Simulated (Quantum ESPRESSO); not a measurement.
# MgO (Periclase): functionals and potentials for phonons, part 4 of 7

Wanted: the same phonon run on MgO (Periclase) at several levels.

Quantum ESPRESSO 7.5; DFT LDA, scalar-relativistic, plane waves, PseudoDojo norm-conserving pseudopotentials.

So far, mean static dielectric tensor (ions relaxed, fixed cell): step 6 (modes with the sum rule) 9.75; step 11 (PBEsol PseudoDojo norm-conserving, cell volume +3.9 %) 10.4.

The database entry behind the starting cell differs from later determinations by our own check (about 0.1 % long), so it need not match the best structure at ambient conditions.

### 15. Zone-centre response, PBE, PseudoDojo NC

Level of this step: DFT PBE, scalar-relativistic, plane waves, PseudoDojo norm-conserving pseudopotentials (Quantum ESPRESSO).

It starts from a fresh copy of the ground state of step 14.

Contents of ph.in:

```
phonons
&inputph
   prefix = 'x'
   outdir = './tmp'
   fildyn = 'g.dyn'
   tr2_ph = 1.0d-18
   epsil = .true.
/
0.000000000000 0.000000000000 0.000000000000
```

Launch:

```console
$ OMP_NUM_THREADS=1 mpirun -n 4 ph.x -nk 4 -in ph.in > ph.out
```

What it wrote:

```text
[banners, grids, parts of the stress and lines that vanish by symmetry left out]
[banner, memory and clock lines left out]
Program PHONON v.7.5

[...]
Exchange-correlation= PBE
                           (   1   4   3   4   0   0   0)
[...]
kinetic-energy cut-off    =      84.0000  Ry
     charge density cut-off    =     336.0000  Ry
     convergence threshold     =      1.0E-18
[...]
Exchange-correlation= PBE
                           (   1   4   3   4   0   0   0)
[...]
q = (   0.0000000   0.0000000   0.0000000 )
     49 Sym.Ops. (with q -> -q+G )
     G cutoff =  549.7187  (  13539 G-vectors)     FFT grid: ( 36, 36, 36)
     number of k points=    72
[...]
Mode symmetry, O_h (m-3m)  point group:
[...]
Dielectric constant
[...]
End of electric fields calculation
          Dielectric constant in cartesian axis
          (       3.228412876      -0.000000000      -0.000000000 )
[...]
Ey  (       -0.00000        2.00140        0.00000 )
      Ez  (       -0.00000        0.00000        2.00140 )
           atom    2  O     Mean Z*:       -2.00084
      Ex  (       -2.00084        0.00000        0.00000 )
      Ey  (        0.00000       -2.00084       -0.00000 )
      Ez  (        0.00000       -0.00000       -2.00084 )
          Effective charges Sum: Mean:        0.00056
[...]
Effective charges (d Force / dE) in cartesian axis with asr applied:
           atom    1  Mg    Mean Z*:        2.00112
[...]
atom    2  O     Mean Z*:       -2.00112
[...]
q = (    0.000000000   0.000000000   0.000000000 )
[...]
freq (    1) =       1.759606 [THz] =      58.694124 [cm-1]
     freq (    2) =       1.759606 [THz] =      58.694124 [cm-1]
     freq (    3) =       1.759606 [THz] =      58.694124 [cm-1]
     freq (    4) =      11.083248 [THz] =     369.697347 [cm-1]
     freq (    5) =      11.083248 [THz] =     369.697347 [cm-1]
     freq (    6) =      11.083248 [THz] =     369.697347 [cm-1]
[...]
Mode symmetry, O_h (m-3m)  point group:
     freq (   1-   3) =         58.7  [cm-1]   --> T_1u G_15  G_4- I
     freq (   4-   6) =        369.7  [cm-1]   --> T_1u G_15  G_4- I
```

The job ended after 2.2 min (4 MPI ranks of Arm Neoverse V1, shared host).

Numbers from this step:

```yaml
miss_of_the_charge_sum_rule: 5.60e-4 e
largest_acoustic_frequency_at_the_zone_centre_before_the_sum_rule: 58.69 cm⁻¹
highest_optical_zone_centre_mode_no_lo_to_term: 369.7 cm⁻¹
lowest_optical_zone_centre_mode: 369.7 cm⁻¹
mean_high_frequency_dielectric_constant: 3.228
largest_born_charge_in_size_third_of_the_trace: 2.001 e
```

Born charge (rows field, columns displacement), before the sum rule (e), principal values of the symmetric part by kind of site:

| atom | atoms with these values | low | middle | high | mean |
| --- | --- | --- | --- | --- | --- |
| Mg1 | 1 | 2.00 | 2.00 | 2.00 | 2.00 |
| O2 | 1 | -2.00 | -2.00 | -2.00 | -2.00 |

In full for O2:

```
-2.00  0.00  0.00
 0.00 -2.00  0.00
 0.00  0.00 -2.00
```

The acoustic modes at Γ come out as far as 58.7 cm⁻¹ from zero, where they should vanish, a sizeable error of basis and grid; the Born charges miss their sum rule by 5.6e-4 e, which is good.

### 16. Modes with the sum rule, PBE, PseudoDojo NC

Contents of dynmat.in:

```
&input
   fildyn = 'g.dyn'
   asr = 'simple'
   fileig = 'dynmat.eig'
   lperm = .true.
/
```

Launch:

```console
$ dynmat.x -in dynmat.in > dynmat.out
```

What it wrote:

```text
[banners, grids, parts of the stress and lines that vanish by symmetry left out]
[banner, memory and clock lines left out]
Program DYNMAT v.7.5

     Reading Dynamical Matrix from file g.dyn
     ...Force constants read
     ...epsilon and Z* read
     A direction for q was not specified:TO-LO splitting will be absent

     Polarizability (A^3 units)
     multiply by 0.573788 for Clausius-Mossotti correction
         3.410128   -0.000000   -0.000000
        -0.000000    3.410128    0.000000
[...]
IR activities are in (D/A)^2/amu units

# mode   [cm-1]    [THz]      IR
    1     -0.00   -0.0000    0.0000
    2     -0.00   -0.0000    0.0000
    3     -0.00   -0.0000    0.0000
    4    366.39   10.9841    9.5758
    5    366.39   10.9841    9.5758
    6    366.39   10.9841    9.5758

Electronic dielectric permittivity tensor (relative, adimensional)
[...]
... with zone-center polar mode contributions
[...]
0.000000   11.139867    0.000000
         0.000000    0.000000   11.139867
```

Wall time 0.45 s (1 thread).

Read from the output:

- highest optical zone-centre mode (no LO-TO term): 366.4 cm⁻¹
- lowest optical zone-centre mode: 366.4 cm⁻¹
- mean static dielectric constant: 11.14

Unit eigenvectors of the mass-weighted matrix after the sum rule; no LO-TO term. Modes at Γ, with each element's share of the kinetic energy:

| mode | frequency (cm⁻¹) | symmetry | Mg % | O % |
| --- | --- | --- | --- | --- |
| 1 | 0.0 | acoustic | 60 | 40 |
| 2 | 0.0 | acoustic | 60 | 40 |
| 3 | 0.0 | acoustic | 60 | 40 |
| 4 | 366.4 | T1u | 40 | 60 |
| 5 | 366.4 | T1u | 40 | 60 |
| 6 | 366.4 | T1u | 40 | 60 |

With PBE and PseudoDojo NC the highest optical mode lies at 366 cm⁻¹, -10.5 % from the first level, in a cell 6.8 % larger.

### 17. Check by a frozen phonon, PBE, PseudoDojo NC

The atoms are moved along one mode, by 0.015 Å at most in any Cartesian component, and the restoring forces give its frequency without the response code: a check of the response kernel of this functional.

Contents of frozen.in:

```
&control
   calculation = 'scf'
   prefix = 'x'
   outdir = './tmp'
   pseudo_dir = './pseudo'
   tprnfor = .true.
/
&system
   ibrav = 2
   celldm(1) = 8.03675065
   nat = 2
   ntyp = 2
   ecutwfc = 84.0
   occupations = 'fixed'
   nbnd = 10
/
&electrons
   conv_thr = 1.0d-11
   mixing_beta = 0.7
   electron_maxstep = 100
/
ATOMIC_SPECIES
 Mg     24.3050  Mg.upf
 O      15.9990  O.upf
ATOMIC_POSITIONS crystal
 Mg     0.002321408  -0.002321408   0.002321408
 O      0.496472966   0.503527034   0.496472966
K_POINTS automatic
 12 12 12 0 0 0
```

Launch:

```console
$ OMP_NUM_THREADS=1 mpirun -n 4 pw.x -nk 4 -in frozen.in > frozen.out
```

What it wrote:

```text
[banners, grids, parts of the stress and lines that vanish by symmetry left out]
[banner, memory and clock lines left out]
Program PWSCF v.7.5

[...]
kinetic-energy cutoff     =      84.0000  Ry
     charge density cutoff     =     336.0000  Ry
     scf convergence threshold =      1.0E-11
[...]
Exchange-correlation= PBE
                           (   1   4   3   4   0   0   0)
[...]
8 Sym. Ops. (no inversion) found
[...]
number of k points=   163
[...]
End of self-consistent calculation
[...]
highest occupied, lowest unoccupied level (ev):     7.7033   12.1927
!    total energy              =    -152.10249860 Ry
[...]
convergence has been achieved in  12 iterations
[...]
atom    1 type  1   force =     0.00472027    0.00000000    0.00000000
     atom    2 type  2   force =    -0.00472027    0.00000000    0.00000000
     Total force =     0.006675     Total SCF correction =     0.000000

     XML data file, charge density, pseudopotentials, collected wavefunctions
```

The job ended after 15 s (4 MPI ranks; 59 s of CPU time).

This step gave:

| Property | Result |
| --- | --- |
| frequency from the forces | 370.8 cm⁻¹ |
| frequency from linear response | 366.4 cm⁻¹ |

The forces give 370.8 cm⁻¹ against 366.4 cm⁻¹ from linear response after the sum rule and 369.7 cm⁻¹ before it; forces and raw response share the error of the grid, so this doesn't settle which value is nearer the converged one.

### 18. Relaxing the cell and atoms, PBE+D3(BJ), GBRV ultrasoft

The potential files change with the level, under the same file names as before.

This step: DFT PBE+D3(BJ), scalar-relativistic, plane waves, GBRV ultrasoft pseudopotentials (Quantum ESPRESSO 7.5).

Contents of relax.in:

```
&control
   calculation = 'vc-relax'
   prefix = 'x'
   outdir = './tmp'
   pseudo_dir = './pseudo'
   tprnfor = .true.
   tstress = .true.
   forc_conv_thr = 2.0d-05
   etot_conv_thr = 1.0d-07
   nstep = 40
/
&system
   ibrav = 2
   celldm(1) = 7.86187509
   nat = 2
   ntyp = 2
   ecutwfc = 54
   ecutrho = 324.0
   occupations = 'fixed'
   nbnd = 10
   vdw_corr = 'grimme-d3'
   dftd3_version = 4
   dftd3_threebody = .false.
/
&electrons
   conv_thr = 1.0d-11
   mixing_beta = 0.7
   electron_maxstep = 100
/
&ions
/
&cell
   press_conv_thr = 0.2
/
ATOMIC_SPECIES
 Mg     24.3050  Mg.upf
 O      15.9990  O.upf
ATOMIC_POSITIONS crystal
 Mg     0.000000000   0.000000000   0.000000000
 O      0.500000000   0.500000000   0.500000000
K_POINTS automatic
 10 10 10 0 0 0
```

Launch:

```console
$ OMP_NUM_THREADS=1 mpirun -n 4 pw.x -nk 4 -in relax.in > relax.out
```

What it wrote:

```text
[banners, grids, parts of the stress and lines that vanish by symmetry left out]
[banner, memory and clock lines left out]
Program PWSCF v.7.5

[...]
kinetic-energy cutoff     =      54.0000  Ry
     charge density cutoff     =     324.0000  Ry
     scf convergence threshold =      1.0E-11
[...]
energy convergence thresh.=      1.0E-07
     force convergence thresh. =      2.0E-05
     press convergence thresh. =      2.0E-01
     Exchange-correlation= SLA  PW   PBE  PBE
                           (   1   4   3   4   0   0   0)
[...]
48 Sym. Ops., with inversion, found
[...]
number of k points=    47
[...]
End of self-consistent calculation
[...]
highest occupied, lowest unoccupied level (ev):     8.2807   13.4185
!    total energy              =    -157.91577004 Ry
[...]
convergence has been achieved in   9 iterations
[...]
kinetic-energy cutoff     =      54.0000  Ry
     charge density cutoff     =     324.0000  Ry
     scf convergence threshold =      1.0E-13
[...]
press convergence thresh. =      2.0E-01
     Exchange-correlation= SLA  PW   PBE  PBE
                           (   1   4   3   4   0   0   0)
[...]
48 Sym. Ops., with inversion, found
[...]
number of k points=    47
[...]
End of self-consistent calculation
[...]
highest occupied, lowest unoccupied level (ev):     7.8611   12.6596
!    total energy              =    -157.91664654 Ry
[...]
convergence has been achieved in  11 iterations
[...]
atom    1 type  1   force =    -0.00000000   -0.00000000   -0.00000000
     atom    2 type  2   force =    -0.00000000    0.00000000    0.00000000
     Total force =     0.000000     Total SCF correction =     0.000000
[...]
total   stress  (Ry/bohr**3)                   (kbar)     P=        0.32
[...]
XML data file, charge density, pseudopotentials, collected wavefunctions
```

Run time: 9.6 s. Hardware: 4 MPI ranks.

Relaxation path:

| step | energy less that of the first step (eV) | largest force (eV/Å) | pressure (GPa) | volume (Å³) |
| --- | --- | --- | --- | --- |
| 1 | 0.0000 | 0.0000 | 5.85 | 18.00 |
| 2 | -0.0109 | 0.0000 | 0.69 | 18.54 |
| 3 | -0.0110 | 0.0000 | 0.03 | 18.62 |
| 4 | -0.0110 | 0.0000 | 0.00 | 18.62 |
| 5 | -0.0119 | 0.0000 | 0.03 | 18.62 |

| conventional cell, symmetrised | before | after | change |
| --- | --- | --- | --- |
| a (Å) | 4.160 | 4.208 | +1.1 % |
| b (Å) | 4.160 | 4.208 | +1.1 % |
| c (Å) | 4.160 | 4.208 | +1.1 % |
| volume (Å³/atom) | 9.00 | 9.31 | +3.5 % |

Final coordinates:

```
CELL_PARAMETERS angstrom
-2.10384 0.00000 2.10384
0.00000 2.10384 2.10384
-2.10384 2.10384 0.00000
ATOMIC_POSITIONS crystal
Mg 0.00000 0.00000 0.00000
O 0.50000 0.50000 0.50000
```

This step gave:

```
volume per atom   : 9.312 Å³
pressure          : 0.032 GPa
gap on the k-mesh : 4.798 eV
```

The volume changes by +3.5 % from the cell with which this run began.

### 19. Self-consistent run for the response, PBE+D3(BJ), GBRV ultrasoft

Contents of scf.in:

```
&control
   calculation = 'scf'
   prefix = 'x'
   outdir = './tmp'
   pseudo_dir = './pseudo'
   tprnfor = .true.
   tstress = .true.
/
&system
   ibrav = 2
   celldm(1) = 7.95137508
   nat = 2
   ntyp = 2
   ecutwfc = 45.0
   ecutrho = 270.0
   occupations = 'fixed'
   nbnd = 10
   vdw_corr = 'grimme-d3'
   dftd3_version = 4
   dftd3_threebody = .false.
/
&electrons
   conv_thr = 1.0d-12
   mixing_beta = 0.7
   electron_maxstep = 100
/
ATOMIC_SPECIES
 Mg     24.3050  Mg.upf
 O      15.9990  O.upf
ATOMIC_POSITIONS crystal
 Mg     0.000000000   0.000000000   0.000000000
 O      0.500000000   0.500000000   0.500000000
K_POINTS automatic
 12 12 12 0 0 0
```

Launch:

```console
$ OMP_NUM_THREADS=1 mpirun -n 4 pw.x -nk 4 -in scf.in > scf.out
```

What it wrote:

```text
[banners, grids, parts of the stress and lines that vanish by symmetry left out]
[banner, memory and clock lines left out]
Program PWSCF v.7.5

[...]
kinetic-energy cutoff     =      45.0000  Ry
     charge density cutoff     =     270.0000  Ry
     scf convergence threshold =      1.0E-12
[...]
Exchange-correlation= SLA  PW   PBE  PBE
                           (   1   4   3   4   0   0   0)
[...]
48 Sym. Ops., with inversion, found
[...]
number of k points=    72
[...]
End of self-consistent calculation
[...]
highest occupied, lowest unoccupied level (ev):     7.8621   12.6606
!    total energy              =    -157.91600926 Ry
[...]
convergence has been achieved in  10 iterations
[...]
atom    1 type  1   force =     0.00000000    0.00000000    0.00000000
     atom    2 type  2   force =     0.00000000    0.00000000    0.00000000
     Total force =     0.000000     Total SCF correction =     0.000000
[...]
total   stress  (Ry/bohr**3)                   (kbar)     P=        0.65
[...]
XML data file, charge density, pseudopotentials, collected wavefunctions
```

Run time: 3 s. Hardware: 4 MPI ranks; 12 s of CPU time.

Numbers from this step:

- pressure: 0.065 GPa
- gap on the k-mesh: 4.799 eV

### 20. Hessian of the dispersion term, PBE+D3(BJ), GBRV ultrasoft

The dispersion term is no part of the electronic response, so its second derivatives are made apart and read by ph.x.

Contents of d3hess.in:

```
&input
   prefix = 'x'
   outdir = './tmp'
   step = 0.001
/
```

Launch:

```console
$ d3hess.x -in d3hess.in > d3hess.out
```

What it wrote:

```text
[banner, memory and clock lines left out]
Program d3hess v.7.5

     ./tmp/x.save/

     IMPORTANT: XC functional enforced from input :
     Exchange-correlation= PBE
                           (   1   4   3   4   0   0   0)
     Any further DFT definition will be discarded
     Please, verify this is what you really want

     G-vector sticks info

     Check: negative core charge=   -0.000003

     Differentiation step:           0.001000000000
     DFT-D3 version:    4
     DFT-D3 threebody: F
     Using a general (and memory consuming) algorithm for any q

 |G(force)| =   7.1840918631475596E-003  supercell gradient
 |G(force)| =   1.3511296950725501E-008  supercell gradient for atoms in the unit cell
 |G(force)| =   1.3511296950725501E-008  unit cell gradient

     Number of images for CN:    9   9   9

     Number of images for VdW:   21  21  21

     DFT-D3 dispersion forces in the unit cell:
     atom    1 type  1   force =     0.00000000   -0.00000000   -0.00000000
     atom    2 type  2   force =    -0.00000000    0.00000000    0.00000000

     Number of cells replicated along each semiaxis:   21  21  21

     Number of cells used for Hessian allocations:   21  21  21
     Number of cells in the supercell (Hessian):     79507
     Number of atoms in the supercell (Hessian):    159014
     Hessian allocation dimensions:   2862252

     Three body terms in DFT-D3 disabled for Hessian calculation
     Displacement step:    1   1  -1

 |G(force)| =   1.2517709059888854E-002  supercell gradient
 |G(force)| =   1.4537060931707185E-007  supercell gradient for atoms in the unit cell
 |G(force)| =   1.4537060931707185E-007  unit cell gradient
     Displacement step:    1   1   1

 |G(force)| =   1.2517905170388782E-002  supercell gradient
 |G(force)| =   1.5437049765131820E-007  supercell gradient for atoms in the unit cell
 |G(force)| =   1.5437049765131820E-007  unit cell gradient
 |H(unit cell)| =   2.9073372247951945E-007
     Displacement step:    1   2  -1

 |G(force)| =   1.2517905170388699E-002  supercell gradient
 |G(force)| =   1.5437049765480441E-007  supercell gradient for atoms in the unit cell
 |G(force)| =   1.5437049765480441E-007  unit cell gradient
     Displacement step:    1   2   1

 |G(force)| =   1.2517709059889023E-002  supercell gradient
 |G(force)| =   1.4537060931513442E-007  supercell gradient for atoms in the unit cell
 |G(force)| =   1.4537060931513442E-007  unit cell gradient
 |H(unit cell)| =   2.9073372247824831E-007
     Displacement step:    1   3  -1

 |G(force)| =   1.2517905170388808E-002  supercell gradient
 |G(force)| =   1.5437049765261284E-007  supercell gradient for atoms in the unit cell
 |G(force)| =   1.5437049765261284E-007  unit cell gradient
     Displacement step:    1   3   1

 |G(force)| =   1.2517709059888936E-002  supercell gradient
 |G(force)| =   1.4537060931757565E-007  supercell gradient for atoms in the unit cell
 |G(force)| =   1.4537060931757565E-007  unit cell gradient
 |H(unit cell)| =   2.9073372248291382E-007
     Displacement step:    2   1  -1

 |G(force)| =   7.1842974517855977E-003  supercell gradient
 |G(force)| =   6.0737458585715200E-008  supercell gradient for atoms in the unit cell
 |G(force)| =   6.0737458585715200E-008  unit cell gradient
     Displacement step:    2   1   1

 |G(force)| =   7.1840935006545429E-003  supercell gradient
 |G(force)| =   5.1737570248479264E-008  supercell gradient for atoms in the unit cell
 |G(force)| =   5.1737570248479264E-008  unit cell gradient
 |H(unit cell)| =   1.0346764434706559E-007
     Displacement step:    2   2  -1

 |G(force)| =   7.1840935006545099E-003  supercell gradient
 |G(force)| =   5.1737570247319266E-008  supercell gradient for atoms in the unit cell
 |G(force)| =   5.1737570247319266E-008  unit cell gradient
     Displacement step:    2   2   1

 |G(force)| =   7.1842974517856038E-003  supercell gradient
 |G(force)| =   6.0737458585005956E-008  supercell gradient for atoms in the unit cell
 |G(force)| =   6.0737458585005956E-008  unit cell gradient
 |H(unit cell)| =   1.0346764434330582E-007
     Displacement step:    2   3  -1

 |G(force)| =   7.1840935006547259E-003  supercell gradient
 |G(force)| =   5.1737570250713989E-008  supercell gradient for atoms in the unit cell
 |G(force)| =   5.1737570250713989E-008  unit cell gradient
     Displacement step:    2   3   1

 |G(force)| =   7.1842974517856602E-003  supercell gradient
 |G(force)| =   6.0737458589819723E-008  supercell gradient for atoms in the unit cell
 |G(force)| =   6.0737458589819723E-008  unit cell gradient
 |H(unit cell)| =   1.0346764435242002E-007

     Writing Hessian on file: ./tmp/x.hess

Note: The following floating-point exceptions are signalling: IEEE_UNDERFLOW_FLAG
```

Elapsed: 2.6 s, on 1 thread.

[end of part 4 of 7]

[Host names and launcher messages were left out of these logs when they were recorded.]

[Logs are printed without paths, hosts, clocks, repeated set-up lines and the standing remarks that a program may print on its own settings, such as how far it seeks lower states.]

[Hosts, paths, dates, database ids (printed as entryN), source tags and the programs' standing remarks are cut or masked in the printed files.]
